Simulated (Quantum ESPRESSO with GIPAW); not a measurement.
# AlP: how strain moves the 31P line

The database entry behind the starting cell differs from later determinations by our own check (0.1 to 0.3 % short, probably kX units), so it need not match the best structure at ambient conditions.

GIPAW runs (PBEsol, plane-wave PAW from pslibrary 1.0.0 recipes, cutoffs 55 and 330 Ry, one 11×11×11 mesh for all shielding runs; Quantum ESPRESSO with GIPAW, a patched development version; no spin-orbit coupling, no macroscopic shape term) on AlP, space group F-43m before straining. The cell below is strained along the z axis of the cell given, with the other two held, and the atoms were let relax in pw.x at each strain but kept their fractional coordinates.

```
P Al
1.0
     0.00000    2.72550    2.72550
     2.72550    0.00000    2.72550
     2.72550    2.72550    0.00000
P Al
1 1
Direct
  0.25000 0.25000 0.25000
  0.00000 0.00000 0.00000
```

The cell is an entry of the Crystallography Open Database; it need not be the form that is stable at ambient conditions.

The bonds are those of P (atom 1; PAl4). One row is withheld.

```csv
strain (%),mean bond (Å),σ_iso P (ppm),σ_iso Al (ppm),span P (ppm)
-2,2.3447,472.10,413.92,22.3
-1.5,2.3486,469.71,413.60,16.7
-1,2.3525,?,?,?
0,2.3604,462.02,412.63,0.0
+0.5,2.3643,459.28,412.31,5.5
+1,2.3682,456.47,411.98,10.9
+2,2.3762,450.55,411.32,21.7
```

**Task.** Fit σ_iso of P against strain, judge whether a straight line is enough, and predict the withheld row at -1 %.

1. With n = 6: Σx = 0.000, Σy = 2770.13, Σx² = 11.5000, Σxy = -61.555.

2. Slope b = (nΣxy − ΣxΣy)/(nΣx² − (Σx)²) = -5.35 ppm per %, intercept a = (Σy − bΣx)/n = 461.69 ppm.

3. Residuals (run less line), in the order of the table: -0.29, -0.01, +0.33, +0.27, +0.13, -0.43 ppm. They bend in one sense; the largest is 2.0 % of the range of σ, so a quadratic term is needed: σ = 462.02 − 5.387 x − 0.174 x², with residuals of 0.01 ppm or less.

4. At -1 % (inside the fitted range) the line gives 467.04 ppm and the parabola 467.23 ppm.

5. The run gives:

```csv
strain (%),mean bond (Å),σ_iso P (ppm),σ_iso Al (ppm),span P (ppm)
-1,2.3525,467.23,413.28,11.1
```

Prediction less run: the line misses by -0.19 ppm, the parabola hits it to the digits shown. By the parabola, a strain of +1 % changes σ of P by -5.56 ppm and one of −1 % by +5.21 ppm; the mean slope is -5.35 ppm per %, or 6.8 ppm for 0.01 Å of mean bond length. The shift moves the opposite way, scaled by the slope of a reference line. Over the table σ of Al goes from 413.92 to 411.32 ppm. Zero strain is the database's lattice, not this functional's rest cell, and neither cutoff nor mesh was tested for the slopes. The omitted shape term, common to all sites, changes with strain too. This build of gipaw.x prints that it is not audited and that its numbers are no references by themselves.

Wall times in the study that this comes from, which may hold more runs than are used here (PBEsol, AlP, 2 atoms, k-mesh 11×11×11, cutoff 55 Ry), all on 4 MPI ranks of Arm Neoverse V1, shared host:

| program | run | runs | wall time |
| --- | --- | --- | --- |
| Quantum ESPRESSO's pw.x | SCF | 7 | 8.5 to 20 s each |
| Quantum ESPRESSO's gipaw.x | NMR shieldings | 7 | 55 s to 2.1 min each |

Each time is that of one step. Some steps read the files of earlier runs, which need not all be listed here.

[Banner, clock, file and message-heading lines were taken out of the pw.x and gipaw.x logs.]

[Logs are printed without paths, hosts, clocks, repeated set-up lines and the standing remarks that a program may print on its own settings, such as how far it seeks lower states.]

[Hosts, paths, dates, database ids (printed as entryN), source tags and the programs' standing remarks are cut or masked in the printed files.]

[This study's Quantum ESPRESSO runs used a patched development version (8.0dev).]
